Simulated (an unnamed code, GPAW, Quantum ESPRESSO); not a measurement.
# BaAg2As2: valence-band photoemission, part 7 of 8

Wanted: projected DOS of BaAg2As2, weighted into photoemission and X-ray emission spectra, at several levels of theory.

unnamed code, Quantum ESPRESSO 7.5 and GPAW 26.7.0; DFT, PBE, plane-wave PAW, default files, scalar-relativistic (the session's first sound run).

So far. Step 3 (With spin–orbit coupling): Of the bands kept, 4 cross the Fermi level on this path (spinor bands, one electron each). Step 5 (The same cell in Quantum ESPRESSO): The run ends at a pressure of 2.43 GPa, with forces up to 0.26 eV/Å.

### Step 8. Quantum ESPRESSO: bands

Level of this step: DFT, PBE, plane waves, ultrasoft GBRV pseudopotentials, scalar-relativistic (Quantum ESPRESSO).

The bands are solved at chosen points on the fixed potential.

bands.in

```
&control
  calculation = 'bands'
  prefix = 'pes'
  outdir = './tmp'
  pseudo_dir = './pp'
  verbosity = 'high'
/
&system
  ibrav = 0
  nat = 5
  ntyp = 3
  ecutwfc = 40.0
  ecutrho = 200.0
  occupations = 'smearing'
  nbnd = 43
  smearing = 'fd'
  degauss = 0.00367
/
&electrons
  conv_thr = 5e-09
  mixing_beta = 0.5
  electron_maxstep = 120
  diago_full_acc = .true.
/
ATOMIC_SPECIES
Ba 137.3270 ba_pbe_v1.uspp.F.UPF
Ag 107.8682 ag_pbe_v1.4.uspp.F.UPF
As 74.9216 as_pbe_v1.uspp.F.UPF
CELL_PARAMETERS angstrom
 -2.301250000 2.301250000 5.433600000
 2.301250000 -2.301250000 5.433600000
 2.301250000 2.301250000 -5.433600000
ATOMIC_POSITIONS crystal
Ba 0.000000000 0.000000000 0.000000000
Ag 0.250000000 0.750000000 0.500000000
Ag 0.750000000 0.250000000 0.500000000
As 0.615800000 0.615800000 0.000000000
As 0.384200000 0.384200000 0.000000000
K_POINTS crystal
94
 0.00000000 0.00000000 0.00000000 1
 0.00000000 0.00000000 0.05000000 1
 0.00000000 0.00000000 0.10000000 1
 0.00000000 0.00000000 0.15000000 1
 0.00000000 0.00000000 0.20000000 1
 0.00000000 0.00000000 0.25000000 1
 ! [... 86 more points ...]
 0.50000000 0.50000000 -0.45896860 1
 0.50000000 0.50000000 -0.50000000 1
```

Started as:

```bash
$ OMP_NUM_THREADS=1 mpirun -n 4 pw.x -nk 4 -in bands.in > bands.out
```

The program printed:

```text
[banner, memory and clock lines left out]
Program PWSCF v.7.5 starts

          URL

     Atomic positions and unit cell read from directory:
     ./tmp/pes.save/

     Message from routine setup:
     using ibrav=0 with symmetry is DISCOURAGED, use correct ibrav instead

     G-vector sticks info

     bravais-lattice index     =            0
     lattice parameter (alat)  =      11.9689  a.u.
     unit-cell volume          =     776.7332 (a.u.)^3
     number of atoms/cell      =            5
     number of atomic types    =            3
     number of electrons       =        58.00
     number of Kohn-Sham states=           43
     kinetic-energy cutoff     =      40.0000  Ry
     charge density cutoff     =     200.0000  Ry
     Exchange-correlation= SLA  PW   PBE  PBE
                           (   1   4   3   4   0   0   0)

     celldm(1)=  11.968922  celldm(2)=   0.000000  celldm(3)=   0.000000
     celldm(4)=   0.000000  celldm(5)=   0.000000  celldm(6)=   0.000000

     crystal axes: (cart. coord. in units of alat)
               a(1) = (  -0.363335   0.363335   0.857890 )
               a(2) = (   0.363335  -0.363335   0.857890 )
               a(3) = (   0.363335   0.363335  -0.857890 )

     reciprocal axes: (cart. coord. in units 2 pi/alat)
               b(1) = ( -0.000000  1.376139  0.582825 )
               b(2) = (  1.376139 -0.000000  0.582825 )
               b(3) = (  1.376139  1.376139  0.000000 )

     PseudoPot. # 1 for Ba read from file:
     ./pp/ba_pbe_v1.uspp.F.UPF
     Pseudo is Ultrasoft + core correction, Zval = 10.0
     Generated by new atomic code, or converted to UPF format
     Using radial grid of  907 points,  7 beta functions with:
                l(1) =   0
                l(2) =   0
                l(3) =   1
                l(4) =   1
                l(5) =   2
                l(6) =   2
                l(7) =   3
     Q(r) pseudized with  6 coefficients,  rinner =    1.700   1.700   1.700
                                                       1.700   1.700   1.700
                                                       1.700

     PseudoPot. # 2 for Ag read from file:
     ./pp/ag_pbe_v1.4.uspp.F.UPF
     Pseudo is Ultrasoft + core correction, Zval = 19.0
     Generated by new atomic code, or converted to UPF format
     Using radial grid of  887 points,  6 beta functions with:
                l(1) =   0
                l(2) =   0
                l(3) =   1
                l(4) =   1
                l(5) =   2
                l(6) =   2
     Q(r) pseudized with  6 coefficients,  rinner =    1.300   1.300   1.300
                                                       1.300   1.300

     PseudoPot. # 3 for As read from file:
     ./pp/as_pbe_v1.uspp.F.UPF
     Pseudo is Ultrasoft + core correction, Zval =  5.0
     Generated by new atomic code, or converted to UPF format
     Using radial grid of  875 points,  6 beta functions with:
                l(1) =   0
                l(2) =   0
                l(3) =   1
                l(4) =   1
                l(5) =   2
                l(6) =   2
     Q(r) pseudized with  8 coefficients,  rinner =    1.300   1.300   1.300
                                                       1.300   1.300

     atomic species   valence    mass     pseudopotential
     Ba               10.00   137.32700     Ba( 1.00)
     Ag               19.00   107.86820     Ag( 1.00)
     As                5.00    74.92160     As( 1.00)

     16 Sym. Ops., with inversion, found

                                    s                        frac. trans.

      isym =  1     identity

 cryst.   s( 1) = (     1          0          0      )
                  (     0          1          0      )
                  (     0          0          1      )

 cart.    s( 1) = (  1.0000000  0.0000000 -0.0000000 )
                  (  0.0000000  1.0000000  0.0000000 )
                  (  0.0000000  0.0000000  1.0000000 )

      isym =  2     180 deg rotation - cart. axis [0,0,1]

 cryst.   s( 2) = (     0          1          0      )
                  (     1          0          0      )
                  (    -1         -1         -1      )

 cart.    s( 2) = ( -1.0000000 -0.0000000 -0.0000000 )
                  ( -0.0000000 -1.0000000  0.0000000 )
                  ( -0.0000000 -0.0000000  1.0000000 )

      isym =  3     180 deg rotation - cart. axis [0,1,0]

 cryst.   s( 3) = (     0          0          1      )
                  (    -1         -1         -1      )
                  (     1          0          0      )

 cart.    s( 3) = ( -1.0000000  0.0000000  0.0000000 )
                  ( -0.0000000  1.0000000 -0.0000000 )
                  ( -0.0000000  0.0000000 -1.0000000 )

      isym =  4     180 deg rotation - cart. axis [1,0,0]

 cryst.   s( 4) = (    -1         -1         -1      )
                  (     0          0          1      )
                  (     0          1          0      )

 cart.    s( 4) = (  1.0000000 -0.0000000  0.0000000 )
                  (  0.0000000 -1.0000000 -0.0000000 )
                  (  0.0000000 -0.0000000 -1.0000000 )

      isym =  5     180 deg rotation - cart. axis [1,1,0]

 cryst.   s( 5) = (    -1          0          0      )
[...]
cart.    s( 5) = (  0.0000000  1.0000000  0.0000000 )
[...]
isym =  6     180 deg rotation - cart. axis [1,-1,0]

 cryst.   s( 6) = (     0         -1          0      )
[...]
cart.    s( 6) = ( -0.0000000 -1.0000000  0.0000000 )
[...]
isym =  7      90 deg rotation - cart. axis [0,0,-1]

 cryst.   s( 7) = (     1          1          1      )
[...]
cart.    s( 7) = ( -0.0000000  1.0000000 -0.0000000 )
[...]
isym =  8      90 deg rotation - cart. axis [0,0,1]

 cryst.   s( 8) = (     0          0         -1      )
[...]
cart.    s( 8) = (  0.0000000 -1.0000000 -0.0000000 )
[...]
isym =  9     inversion

 cryst.   s( 9) = (    -1          0          0      )
[...]
cart.    s( 9) = ( -1.0000000 -0.0000000  0.0000000 )
[...]
isym = 10     inv. 180 deg rotation - cart. axis [0,0,1]

 cryst.   s(10) = (     0         -1          0      )
[...]
cart.    s(10) = (  1.0000000  0.0000000  0.0000000 )
[...]
isym = 11     inv. 180 deg rotation - cart. axis [0,1,0]

 cryst.   s(11) = (     0          0         -1      )
[...]
cart.    s(11) = (  1.0000000 -0.0000000 -0.0000000 )
[...]
isym = 12     inv. 180 deg rotation - cart. axis [1,0,0]

[...]
Computing kpt #:     5  of    24 on this pool

     Computing kpt #:     6  of    24 on this pool
     c_bands:  1 eigenvalues not converged

     Computing kpt #:     7  of    24 on this pool

     Computing kpt #:     8  of    24 on this pool

     Computing kpt #:     9  of    24 on this pool

     Computing kpt #:    10  of    24 on this pool

     Computing kpt #:    11  of    24 on this pool

     Computing kpt #:    12  of    24 on this pool

     Computing kpt #:    13  of    24 on this pool

     Computing kpt #:    14  of    24 on this pool

     Computing kpt #:    15  of    24 on this pool

     Computing kpt #:    16  of    24 on this pool

     Computing kpt #:    17  of    24 on this pool

     Computing kpt #:    18  of    24 on this pool
     c_bands:  1 eigenvalues not converged

     Computing kpt #:    19  of    24 on this pool

     Computing kpt #:    20  of    24 on this pool

     Computing kpt #:    21  of    24 on this pool

     Computing kpt #:    22  of    24 on this pool

     Computing kpt #:    23  of    24 on this pool

     Computing kpt #:    24  of    24 on this pool

     ethr =  8.62E-12,  avg # of iterations = 87.0

     End of band structure calculation

          k = 0.0000 0.0000 0.0000 (  3317 PWs)   bands (ev):

   -80.7874 -80.7856 -44.2780 -44.2740 -44.2716 -44.2716 -44.2531 -44.2531
   -16.3685  -1.7466  -1.6022  -1.6022  -0.9051   1.5496   5.0998   6.0240
     6.0240   6.0842   6.8165   6.8213   6.8213   7.0551   7.2481   7.4259
     7.7339   9.4702   9.4702  10.6601  10.6601  11.6664  12.8826  13.5205
    14.5736  14.8816  15.1638  16.6068  16.9723  16.9723  18.5245  18.8327
    18.8327  18.8762  18.8762

          k = 0.0688 0.0688 0.0000 (  3325 PWs)   bands (ev):

   -80.7873 -80.7856 -44.2779 -44.2742 -44.2717 -44.2712 -44.2536 -44.2531
   -16.3678  -1.7437  -1.6633  -1.6075  -0.8259   1.5454   5.1288   5.9805
     6.0394   6.1199   6.6920   6.8215   6.9451   7.0482   7.2335   7.4145
     7.6837   9.4121   9.5030  10.5120  10.5300  11.8652  13.0123  13.6751
    14.4954  14.9882  15.1981  16.2595  16.9764  17.2072  18.5279  18.6196
    18.7363  18.7935  18.8594

          k = 0.1376 0.1376 0.0000 (  3311 PWs)   bands (ev):

   -80.7873 -80.7857 -44.2777 -44.2744 -44.2719 -44.2696 -44.2548 -44.2529
   -16.3660  -1.7871  -1.7354  -1.6231  -0.6525   1.5341   5.2105   5.9031
     6.0848   6.1815   6.5790   6.8198   7.0283   7.0566   7.1920   7.3792
     7.5395   9.2749   9.5905  10.2027  10.2858  12.3126  13.2431  14.0958
    14.3162  15.1160  15.5124  15.6622  16.9882  17.4982  17.9592  18.6289
    18.6305  18.8213  18.8346

          k = 0.2064 0.2064 0.0000 (  3319 PWs)   bands (ev):

   -80.7872 -80.7858 -44.2776 -44.2748 -44.2721 -44.2673 -44.2571 -44.2527
[...]
18.7148  18.7865  19.2109

          k = 0.2752 0.2752 0.0000 (  3304 PWs)   bands (ev):

[...]
18.7760  18.7914  19.2869

          k = 0.3440 0.3440 0.0000 (  3312 PWs)   bands (ev):

[...]
18.8062  18.8735  19.2135

          k = 0.4128 0.4128 0.0000 (  3320 PWs)   bands (ev):

[...]
18.8881  18.9114  18.9593

          k = 0.4816 0.4816 0.0000 (  3322 PWs)   bands (ev):

[...]
18.7963  18.9560  19.0143

          k = 0.5505 0.5505 0.0000 (  3326 PWs)   bands (ev):

[...]
18.5779  18.8668  19.1446

          k = 0.6193 0.6193 0.0000 (  3306 PWs)   bands (ev):

[...]
18.2591  18.4243  19.1521

          k = 0.6881 0.6881 0.0000 (  3308 PWs)   bands (ev):

[...]
18.1800  18.3665  19.1602

          k = 0.6881 0.6881 0.0291 (  3304 PWs)   bands (ev):

[...]
18.1861  18.3653  19.1565

          k = 0.6881 0.6881 0.0583 (  3302 PWs)   bands (ev):

[...]
18.2529  18.3618  19.1454

          k = 0.6881 0.6881 0.0874 (  3306 PWs)   bands (ev):

[...]
18.3560  18.4592  19.1271

          k = 0.6881 0.6881 0.1166 (  3312 PWs)   bands (ev):

[...]
18.3482  18.6752  19.1023

          k = 0.6881 0.6881 0.1457 (  3324 PWs)   bands (ev):

[...]
k = 0.6881 0.1376 0.2914 (  3312 PWs)   bands (ev):

[...]
k = 0.6881 0.0688 0.2914 (  3316 PWs)   bands (ev):

[...]
k = 0.6881-0.0000 0.2914 (  3316 PWs)   bands (ev):

[...]
k = 0.6193-0.0000 0.2623 (  3317 PWs)   bands (ev):

[...]
k = 0.5505-0.0000 0.2331 (  3311 PWs)   bands (ev):

[...]
k = 0.4816-0.0000 0.2040 (  3309 PWs)   bands (ev):

[...]
k = 0.4128-0.0000 0.1748 (  3312 PWs)   bands (ev):

[...]
k = 0.3440-0.0000 0.1457 (  3305 PWs)   bands (ev):

[...]
k = 0.2752-0.0000 0.1166 (  3304 PWs)   bands (ev):

[...]
k = 0.2064-0.0000 0.0874 (  3315 PWs)   bands (ev):

[...]
k = 0.1376-0.0000 0.0583 (  3324 PWs)   bands (ev):

[...]
k = 0.0688-0.0000 0.0291 (  3330 PWs)   bands (ev):

[...]
k = 0.0000 0.0000 0.0000 (  3317 PWs)   bands (ev):

[...]
k =-0.0000-0.0000 0.0583 (  3325 PWs)   bands (ev):

[...]
k =-0.0000-0.0000 0.1166 (  3325 PWs)   bands (ev):

[...]
k = 0.0000 0.0000 0.1748 (  3329 PWs)   bands (ev):

[...]
k =-0.0000-0.0000 0.2331 (  3309 PWs)   bands (ev):

[...]
k = 0.0000 0.0000 0.2914 (  3313 PWs)   bands (ev):

[...]
k = 0.0000 0.0000 0.3497 (  3325 PWs)   bands (ev):

[...]
k =-0.0000-0.0000 0.4080 (  3324 PWs)   bands (ev):

[...]
k =-0.0000-0.0000 0.4663 (  3348 PWs)   bands (ev):

[...]
k = 0.0000 0.0000 0.5245 (  3340 PWs)   bands (ev):

[...]
k = 0.0000 0.0000 0.5828 (  3356 PWs)   bands (ev):

[...]
k = 0.0565-0.0000 0.5828 (  3350 PWs)   bands (ev):

[...]
k = 0.1129-0.0000 0.5828 (  3334 PWs)   bands (ev):

[...]
k = 0.1694-0.0000 0.5828 (  3336 PWs)   bands (ev):

[...]
k = 0.2259-0.0000 0.5828 (  3338 PWs)   bands (ev):

[...]
17.9083  18.9664  19.4726

          k = 0.2823-0.0000 0.5828 (  3334 PWs)   bands (ev):

[...]
18.3601  19.0992  19.3948

          k = 0.3388-0.0000 0.5828 (  3331 PWs)   bands (ev):

[...]
18.7755  19.2242  19.2731

          k = 0.3953-0.0000 0.5828 (  3329 PWs)   bands (ev):

[...]
18.9296  19.3018  19.3333

          k = 0.4517-0.0000 0.5828 (  3333 PWs)   bands (ev):

[...]
18.9320  19.4058  19.4208

          k = 0.5082-0.0000 0.5828 (  3309 PWs)   bands (ev):

[...]
19.0439  19.2788  19.4493

          k = 0.5646-0.0000 0.5828 (  3313 PWs)   bands (ev):

[...]
6.9705   9.2894   9.4799   9.4892  11.8146  12.6982  13.1191  13.4944
    13.6353  14.6639  15.1873  15.3411  17.7375  18.5747  18.6142  18.7845
    19.0498  19.1249  19.3211

          k = 0.8115 0.0000-0.0000 (  3313 PWs)   bands (ev):

   -80.7867 -80.7862 -44.2767 -44.2758 -44.2648 -44.2648 -44.2600 -44.2595
   -16.3559  -2.2432  -1.7471  -1.5538   0.0980   1.2321   5.9260   6.2005
     6.2544   6.4765   6.5174   6.5511   6.6462   6.7837   6.8746   6.9146
     6.9705   9.2894   9.4799   9.4892  11.8146  12.6982  13.1191  13.4944
    13.6353  14.6639  15.1873  15.3411  17.7375  18.5747  18.6142  18.7845
    19.0498  19.1249  19.3211

          k = 0.7303-0.0000 0.0000 (  3311 PWs)   bands (ev):

   -80.7866 -80.7864 -44.2764 -44.2761 -44.2632 -44.2631 -44.2616 -44.2612
[... further rows ...]
```

Electronic bands along the path, in eV, zero at the Fermi level; # counts the bands kept:

```
     point    #14    #15    #16    #17    #18   #19   #20   #21
         Γ  -2.22  -2.22  -1.03  -1.03  -0.02  1.19  1.83  2.89
   halfway  -2.79  -2.13  -2.03  -1.88   1.76  2.00  2.54  2.57
         X  -3.13  -3.00  -2.53  -2.14   0.31  2.60  2.63  4.23
   halfway  -3.11  -3.02  -2.48  -2.21   0.01  2.88  3.19  4.29
         P  -3.07  -3.07  -2.35  -2.35  -0.25  3.65  3.65  3.84
   halfway  -3.41  -2.40  -1.89  -1.85   0.05  2.67  3.42  3.53
         N  -3.78  -2.15  -1.17  -0.15  -0.15  1.43  2.38  2.54
   halfway  -3.25  -1.94  -1.77  -0.99   1.00  1.64  2.05  3.35
         Γ  -2.22  -2.22  -1.03  -1.03  -0.02  1.19  1.83  2.89
   halfway  -2.43  -2.43  -0.24  -0.24  -0.10  0.54  2.55  2.59
         M  -2.50  -1.72  -0.92  -0.15   0.66  0.66  1.22  3.04
   halfway  -2.36  -1.78  -1.40   0.57   0.57  0.60  1.80  2.34
         S  -2.40  -2.21  -2.20   0.13   1.01  1.43  1.81  1.95
jump to S0  -2.40  -2.21  -2.20   0.13   1.01  1.43  1.81  1.95
   halfway  -3.06  -2.29  -1.68  -1.31   1.38  1.88  2.34  2.82
         Γ  -2.22  -2.22  -1.03  -1.03  -0.02  1.19  1.83  2.89
 jump to X  -3.13  -3.00  -2.53  -2.14   0.31  2.60  2.63  4.23
   halfway  -3.12  -2.97  -2.58  -2.09   0.32  2.59  2.66  4.16
         R  -3.11  -2.88  -2.67  -1.93   0.35  2.58  2.65  4.03
 jump to G  -3.11  -2.88  -2.67  -1.93   0.35  2.58  2.65  4.03
   halfway  -2.90  -2.04  -1.72  -0.51   0.83  1.58  1.68  2.82
         M  -2.50  -1.72  -0.92  -0.15   0.66  0.66  1.22  3.04
```

Of the bands kept, 2 cross the Fermi level on this path.

(Continued in part 8 of 8.)

[Logs are printed without paths, hosts, clocks, repeated set-up lines and the standing remarks that a program may print on its own settings, such as how far it seeks lower states.]

[Hosts, paths, dates, database ids (printed as entryN), source tags and the programs' standing remarks are cut or masked in the printed files.]

[Maps of the electrostatic potential energy from the unnamed code leave out the sawtooth potential of an applied field or a dipole correction, so their vacuum need not be flat; work functions include it.]

[Peak lists hold at most the 14 tallest peaks of each spectrum; further lines can be left out.]
